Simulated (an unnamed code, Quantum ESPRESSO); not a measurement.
# Simulated XPS, UPS and emission spectra of InPd, part 2 of 6

What would valence photoemission of InPd look like, and what sets its shape?

The unnamed code and Quantum ESPRESSO 7.5; DFT, PBEsol, plane-wave PAW, default files, scalar-relativistic (the session's first sound run).

So far. Step 2 (Self-consistent run, DOS and bands): At the Fermi level the DOS is 0.75 states/eV a cell, and on the broadened curves In 5p holds 44 % of the total there.

## Step 3: With spin–orbit coupling

This step: DFT, PBEsol, plane-wave PAW, default files, with spin-orbit coupling (unnamed code).

Spin–orbit coupling splits and shifts levels of heavy atoms, so the bands are solved again with spinors.

File input.yaml:

```yaml
crystal:
  lattice:
    - [3.27188478, 0.0, 0.0]
    - [0.0, 3.27188478, 0.0]
    - [0.0, 0.0, 3.27188478]
  atoms:
    - { symbol: In, position: [0.0, 0.0, 0.0] }
    - { symbol: Pd, position: [0.5, 0.5, 0.5] }
kpoints:
  mp_grid: { grid: [12, 12, 12] }
  band_path:
    path:
      - [[0.0, 0.0, 0.0], [0.0, 0.5, 0.0], [0.5, 0.5, 0.0], [0.0, 0.0, 0.0], [0.5, 0.5, 0.5], [0.0, 0.5, 0.0]]
      - [[0.5, 0.5, 0.5], [0.5, 0.5, 0.0]]
    npoints: 15
scf:
  occupations: { method: fermi_dirac, width: 0.05 }
  n_extra_bands: 16
hamiltonian:
  xc: pbesol
  pseudopotentials: { kind: paw_fr }
output:
  forces: true
  stress: true
  dos:
    projected: true
    de: 0.05
    e_range: [-28, 12]
    nscf_kmesh: { grid: [20, 20, 20] }
    method: { smearing: { sigma: 0.08, scheme: gaussian } }
  fatbands: true
magnetization:
  noncollinear: true
  spin_orbit: true
```

Run with:

```console
> dft run input.yaml --threads 4 --pin off --max-ram 8192MiB --backend cpu --events-out ev --progress --plain --runs-dir out
```

Numbers of over 12 decimals in the logs are rounded to 6 here.

What it wrote:

```text
[...]
non-collinear run that drives no moment, with spin-orbit: no starting moment large enough to seed its density (crystal.atoms[].spin), no starting occupations that ask for one, no magnetisation constraint and no magnetic field, so the semilocal B_xc is pinned to zero
Crystal: 2 atoms, lattice volume = 35.026 Å³
Basis set: ecut = 420 eV, 691 PW (Γ), exchange–correlation on 48×48×48 points (8 copies of the dense FFT grid, shifted against one another)
Bands: 47, of which v1, the nominal top of the filled ones, is band 31 counted from 1 (30 counted from 0)
Symmetry: 48 space group operations + 48 with time reversal
[...]
k-points: 84 of 1728
Projection manifold: j_resolved (fully-relativistic pseudo-atomic orbitals)
[...]
SCF iter   1: F=—  HF=-12440.749360 eV  |F-HF|=—  |Δ(HF+E_count)|=         —  Δρ=2.05e-1  dr2=2.07e1  dr2_m=0.00e0 (ungated)  ethr=3.10e-3  |M|=0.00e0 ∫|m|=0.00e0 μB  |m|>n=0.0e0 m-floor=0.0e0 τ_xc=0.0e0  β_m=0.30  ⟨swp⟩=6.8  Hψ=18822  notcnv=0  defer=298
[...]
SCF iter   8: F=-12437.012717 eV  HF=-12437.012717 eV  |F-HF|=6.02e-8  |Δ(HF+E_count)|=   1.57e-8  Δρ=1.02e-5  dr2=6.40e-8  dr2_m=0.00e0 (ungated)  ethr=3.23e-10  |M|=0.00e0 ∫|m|=0.00e0 μB  |m|>n=0.0e0 m-floor=0.0e0 τ_xc=0.0e0  ⟨swp⟩=11.6  Hψ=21251  notcnv=0
SCF 1 converged in 8 iterations: F = -12437.012717 eV  dr2 = 6.40e-8
[...]
NSCF: frozen V_eff on 92 k-points
[...]
SCF converged after 8 iterations
Magnetization: |M| = 0.0000 μB,  M = (+0.0000, +0.0000, +0.0000) μB
Absolute magnetization: 0.0000 μB (∫|m|)
  site 0: m = (+0.0000, +0.0000, +0.0000) μB, |m| = 0.0000 μB  (R = 1.17 Å)
  site 1: m = (+0.0000, +0.0000, +0.0000) μB, |m| = 0.0000 μB  (R = 1.17 Å)
Free energy (F): -12437.012717 eV
[...]
Internal energy: -12437.006574 eV  (E = F + TS)
E sigma→0 (E₀):  -12437.009645 eV
Entropy (-TS):   -0.006142 eV (-3.071 meV/atom)
Fermi energy:    16.584566 eV
[...]
--- Stress (GPa, compression-positive) ---
       -2.991250       0.000000       0.000000
        0.000000      -2.991250       0.000000
        0.000000       0.000000      -2.991250
  P = ⅓ Tr σ = -2.9913 GPa (-29.913 kbar)
--- Band table (eV; the first three rows and the last of 84) ---
  k-point 0: bands = [... 27 lower, 14.2205, 14.4993, 14.4993, 20.2374, 20.2374, 20.9820, 20.9820, 20.9820, ... 12 higher]
  k-point 1: bands = [... 27 lower, 14.1860, 14.4453, 14.4453, 19.8553, 19.8553, 20.8176, 20.8176, 21.2045, ... 12 higher]
  k-point 2: bands = [... 27 lower, 14.0487, 14.3581, 14.3581, 18.4486, 18.4486, 21.3484, 21.3484, 21.8322, ... 12 higher]
  k-point 83: bands = [... 27 lower, 14.9217, 16.4537, 16.4537, 20.0876, 20.0876, 20.4476, 20.4476, 20.4476, ... 12 higher]
```

Wall time 25 s (4 threads of AMD EPYC 9B14 (Zen 4), shared host); peak memory 0.79 GiB; 93 s of CPU time.

This step gave:

```yaml
free_energy: -12437.0127 eV
energy_at_zero_smearing: -12437.0096 eV
smearing_term_ts: 0.006142 eV
pressure: -2.991 GPa
dos_at_the_fermi_level: 0.6858 states/eV/cell
```

The electronic bands at the labelled points (eV, zero at the Fermi level; # counts the bands kept):

```tsv
point	#7	#8	#11	#12	#13	#14	#15	#16
Γ	-2.38	-2.38	-2.10	-2.10	3.64	3.64	4.38	4.38
0.53 of the way	-3.00	-3.00	-2.30	-2.30	0.17	0.17	5.89	5.89
X	-3.42	-3.42	-2.35	-2.35	-1.13	-1.13	9.15	9.15
0.53 of the way	-3.06	-3.06	-2.51	-2.51	-1.16	-1.16	3.87	3.87
M	-2.65	-2.65	-2.35	-2.35	-1.71	-1.71	1.43	1.43
0.53 of the way	-3.23	-3.23	-2.46	-2.46	1.36	1.36	2.23	2.23
Γ	-2.38	-2.38	-2.10	-2.10	3.64	3.64	4.38	4.38
0.47 of the way	-3.19	-3.19	-2.78	-2.78	2.59	2.59	2.76	2.76
R	-1.68	-1.68	-0.15	-0.15	3.49	3.49	3.85	3.85
0.53 of the way	-3.11	-3.11	-1.56	-1.56	-0.83	-0.83	4.08	4.08
X	-3.42	-3.42	-2.35	-2.35	-1.13	-1.13	9.15	9.15
jump to R	-1.68	-1.68	-0.15	-0.15	3.49	3.49	3.85	3.85
0.47 of the way	-2.61	-2.61	0.47	0.47	0.50	0.50	0.82	0.82
M	-2.65	-2.65	-2.35	-2.35	-1.71	-1.71	1.43	1.43
```

Of the projections kept (In s, In p, Pd d, not projected), the largest for each band there; the rest of the weight can lie on other orbitals:

```tsv
point	#7	#8	#11	#12	#13	#14	#15	#16
Γ	Pd d 0.99	Pd d 0.99	Pd d 0.99	Pd d 0.99	In p 0.95	In p 0.95	In p 0.95	In p 0.95
X	Pd d 0.95	Pd d 0.95	Pd d 1.00	Pd d 1.00	Pd d 0.76	Pd d 0.76	In p 0.92	In p 0.92
M	Pd d 0.98	Pd d 0.98	In p 0.97	In p 0.97	Pd d 1.00	Pd d 1.00	In s 0.64	In s 0.64
Γ	Pd d 0.99	Pd d 0.99	Pd d 0.99	Pd d 0.99	In p 0.95	In p 0.95	In p 0.95	In p 0.95
R	Pd d 1.00	Pd d 1.00	In s 1.00	In s 1.00	not projected 1.00	not projected 1.00	not projected 1.00	not projected 1.00
X	Pd d 0.95	Pd d 0.95	Pd d 1.00	Pd d 1.00	Pd d 0.76	Pd d 0.76	In p 0.92	In p 0.92
```

Maxima picked by a test of local sharpness, so broad peaks and shoulders can be missing; peaks within 0.45 eV of a curve's cut are left out. Valence peaks, by row:

```tsv
photon energy (eV)	binding energy (eV)	height (% of the maximum within 13 eV)	main shell	its share (%)
21.2	6.2	10.06	Pd 4d	94.08
21.2	3.7	75.67	Pd 4d	98.36
21.2	2.6	100	Pd 4d	99.07
21.2	1	19.92	Pd 4d	93.74
60	15.05	305.3	In 4d	99.81
60	14.3	406.6	In 4d	99.81
60	6.25	11.3	Pd 4d	82.23
60	3.7	75.6	Pd 4d	97.08
60	2.6	100	Pd 4d	97.7
60	1	19.25	Pd 4d	95.68
1487	15.05	202.5	In 4d	99.69
1487	14.3	269.7	In 4d	99.67
1487	6.3	13.28	Pd 4d	68.67
1487	3.7	76.02	Pd 4d	96.21
1487	2.6	100	Pd 4d	97.35
1487	1	20.42	Pd 4d	89.88
2150	15.05	209.3	In 4d	99.69
2150	14.3	278.7	In 4d	99.67
2150	6.3	14.71	Pd 4d	61.66
2150	3.7	76.28	Pd 4d	95.33
2150	2.6	100	Pd 4d	96.79
2150	1	21.01	Pd 4d	86.85
5950	15.05	221.9	In 4d	99.6
5950	14.3	295.7	In 4d	99.58
5950	6.4	27.54	In 5s	56.04
5950	3.7	77.93	Pd 4d	89.91
5950	2.6	100	Pd 4d	93.26
5950	1	25.01	Pd 4d	70.29
```

Spectra as before, but with a recipe of its own (widths, and in some runs the light), which changes peak heights and what is resolved: Gaussian 0.3 eV, Lorentzian 0.2 eV plus 0.03 times the binding energy, unpolarised light, analyser at 54.7°, Fermi edge at 20 K; some photon energies differ too.

Side by side:

```tsv
quantity	this run	base run	difference
DOS at the Fermi level (states/eV/cell)	0.6858	0.7467	-0.0609
```

## Step 4: With LDA

This step: DFT, LDA, plane-wave PAW, default files, scalar-relativistic (unnamed code).

The run is repeated with LDA on the same cell, to see how much the levels hang on the functional.

input.yaml, the sections that differ from step 3:

```yaml
scf:
  occupations: { method: fermi_dirac, width: 0.05 }
  n_extra_bands: 8
hamiltonian:
  xc: lda
  pseudopotentials: { kind: paw }
output:
  forces: true
  stress: true
  dos:
    projected: true
    de: 0.05
    e_range: [-28, 12]
    nscf_kmesh: { grid: [20, 20, 20] }
  fatbands: true
# crystal, kpoints: as in step 3
# magnetization: removed
```

What it wrote:

```text
[...]
Crystal: 2 atoms, lattice volume = 35.026 Å³
Basis set: ecut = 420 eV, 691 PW (Γ)
Bands: 24, of which v1, the nominal top of the filled ones, is band 16 counted from 1 (15 counted from 0)
Symmetry: 48 space group operations
[...]
k-points: 84 of 1728
[...]
SCF iter   1: F=—  HF=-12302.802013 eV  |F-HF|=—  |Δ(HF+E_count)|=         —  Δρ=1.17e-2  dr2=4.21e-2  ethr=1.77e-3  ⟨swp⟩=5.9  Hψ=9506  notcnv=0  defer=5
[...]
SCF iter   6: F=-12302.791886 eV  HF=-12302.791886 eV  |F-HF|=2.09e-10  |Δ(HF+E_count)|=   3.18e-8  Δρ=2.20e-6  dr2=5.65e-10  ethr=3.23e-10  ⟨swp⟩=8.1  Hψ=8974  notcnv=0
SCF 1 converged in 6 iterations: F = -12302.791886 eV  dr2 = 5.65e-10
[...]
SCF converged after 6 iterations
Free energy (F): -12302.791886 eV
[...]
Internal energy: -12302.785298 eV  (E = F + TS)
E sigma→0 (E₀):  -12302.788592 eV
Entropy (-TS):   -0.006587 eV (-3.294 meV/atom)
Fermi energy:    16.362073 eV
[...]
--- Stress (GPa, compression-positive) ---
       -6.842626       0.000000      -0.000000
        0.000000      -6.842626       0.000000
        0.000000       0.000000      -6.842626
  P = ⅓ Tr σ = -6.8426 GPa (-68.426 kbar)
--- Band table (eV; the first three rows and the last of 84) ---
  k-point 0: bands = [... 12 lower, 14.0966, 14.0966, 14.0966, 20.5062, 20.5062, 20.5062, 25.5394, 27.0745, ... 4 higher]
  k-point 1: bands = [... 12 lower, 14.0121, 14.0121, 14.0914, 19.7369, 20.7286, 20.7286, 25.9055, 27.0332, ... 4 higher]
  k-point 2: bands = [... 12 lower, 13.7989, 13.7989, 14.0774, 18.2341, 21.3553, 21.3553, 26.1516, 26.9154, ... 4 higher]
  k-point 83: bands = [... 12 lower, 14.7206, 14.7206, 16.0826, 20.1785, 20.1785, 20.1785, 20.7665, 20.7665, ... 4 higher]
```

Elapsed: 2.7 s, on 4 threads; peak memory 0.45 GiB; 8.4 s of CPU time.

This step gave:

* free energy: -12302.7919 eV
* energy at zero smearing: -12302.7886 eV
* smearing term TS: 0.006587 eV
* Fermi energy: 16.36 eV
* pressure: -6.843 GPa
* share of occupied states in no projected shell: 0.004 of the occupied states in the window
* DOS at the Fermi level: 0.8258 states/eV/cell

Electronic bands along the path, in eV, zero at the Fermi level; # counts the bands kept:

```tsv
point	#3	#4	#5	#6	#7	#8	#9	#10
Γ	-3.81	-2.27	-2.27	-2.27	4.14	4.14	4.14	9.17
0.53 of the way	-3.80	-2.88	-2.88	-2.32	0.17	6.15	6.15	9.92
X	-3.80	-3.27	-3.27	-2.35	-1.12	9.45	9.45	10.00
0.53 of the way	-3.33	-2.95	-2.88	-2.54	-1.16	3.86	5.13	9.39
M	-2.68	-2.68	-2.34	-2.34	-1.69	1.38	2.41	9.30
0.53 of the way	-3.52	-3.17	-2.82	-2.47	1.40	2.20	6.86	9.53
Γ	-3.81	-2.27	-2.27	-2.27	4.14	4.14	4.14	9.17
0.47 of the way	-3.61	-2.92	-2.90	-2.90	2.62	2.79	2.79	10.03
R	-4.88	-1.65	-1.65	-0.29	3.81	3.81	3.81	4.40
0.53 of the way	-3.92	-3.03	-2.57	-1.54	-0.82	4.04	5.63	6.23
X	-3.80	-3.27	-3.27	-2.35	-1.12	9.45	9.45	10.00
jump to R	-4.88	-1.65	-1.65	-0.29	3.81	3.81	3.81	4.40
0.47 of the way	-4.35	-2.58	-1.67	0.54	0.54	0.72	2.71	5.87
M	-2.68	-2.68	-2.34	-2.34	-1.69	1.38	2.41	9.30
```

Of the projections kept (In s, In p, Pd d, not projected), the largest for each band there; the rest of the weight can lie on other orbitals:

```tsv
point	#3	#4	#5	#6	#7	#8	#9	#10
Γ	Pd d 0.99	Pd d 0.99	Pd d 0.99	Pd d 0.99	In p 0.95	In p 0.95	In p 0.95	not projected 0.99
X	Pd d 1.00	Pd d 0.95	Pd d 0.95	Pd d 1.00	Pd d 0.76	In p 0.92	In p 0.92	not projected 1.00
M	Pd d 0.99	Pd d 0.99	In p 0.97	In p 0.97	Pd d 1.00	In s 0.64	not projected 0.97	In p 0.95
Γ	Pd d 0.99	Pd d 0.99	Pd d 0.99	Pd d 0.99	In p 0.95	In p 0.95	In p 0.95	not projected 0.99
R	Pd d 0.81	Pd d 1.00	Pd d 1.00	In s 1.00	not projected 1.00	not projected 1.00	not projected 1.00	In p 0.81
X	Pd d 1.00	Pd d 0.95	Pd d 0.95	Pd d 1.00	Pd d 0.76	In p 0.92	In p 0.92	not projected 1.00
```

The two runs compared:

```tsv
quantity	this run	base run	difference
DOS at the Fermi level (states/eV/cell)	0.8258	0.7467	0.0791
```

Of the bands kept, 2 cross the Fermi level on this path.

(Continued in part 3 of 6.)

[Logs are printed without paths, hosts, clocks, repeated set-up lines and the standing remarks that a program may print on its own settings, such as how far it seeks lower states.]

[Hosts, paths, dates, database ids (printed as entryN), source tags and the programs' standing remarks are cut or masked in the printed files.]

[Maps of the electrostatic potential energy from the unnamed code leave out the sawtooth potential of an applied field or a dipole correction, so their vacuum need not be flat; work functions include it.]

[Peak lists hold at most the 14 tallest peaks of each spectrum; further lines can be left out.]
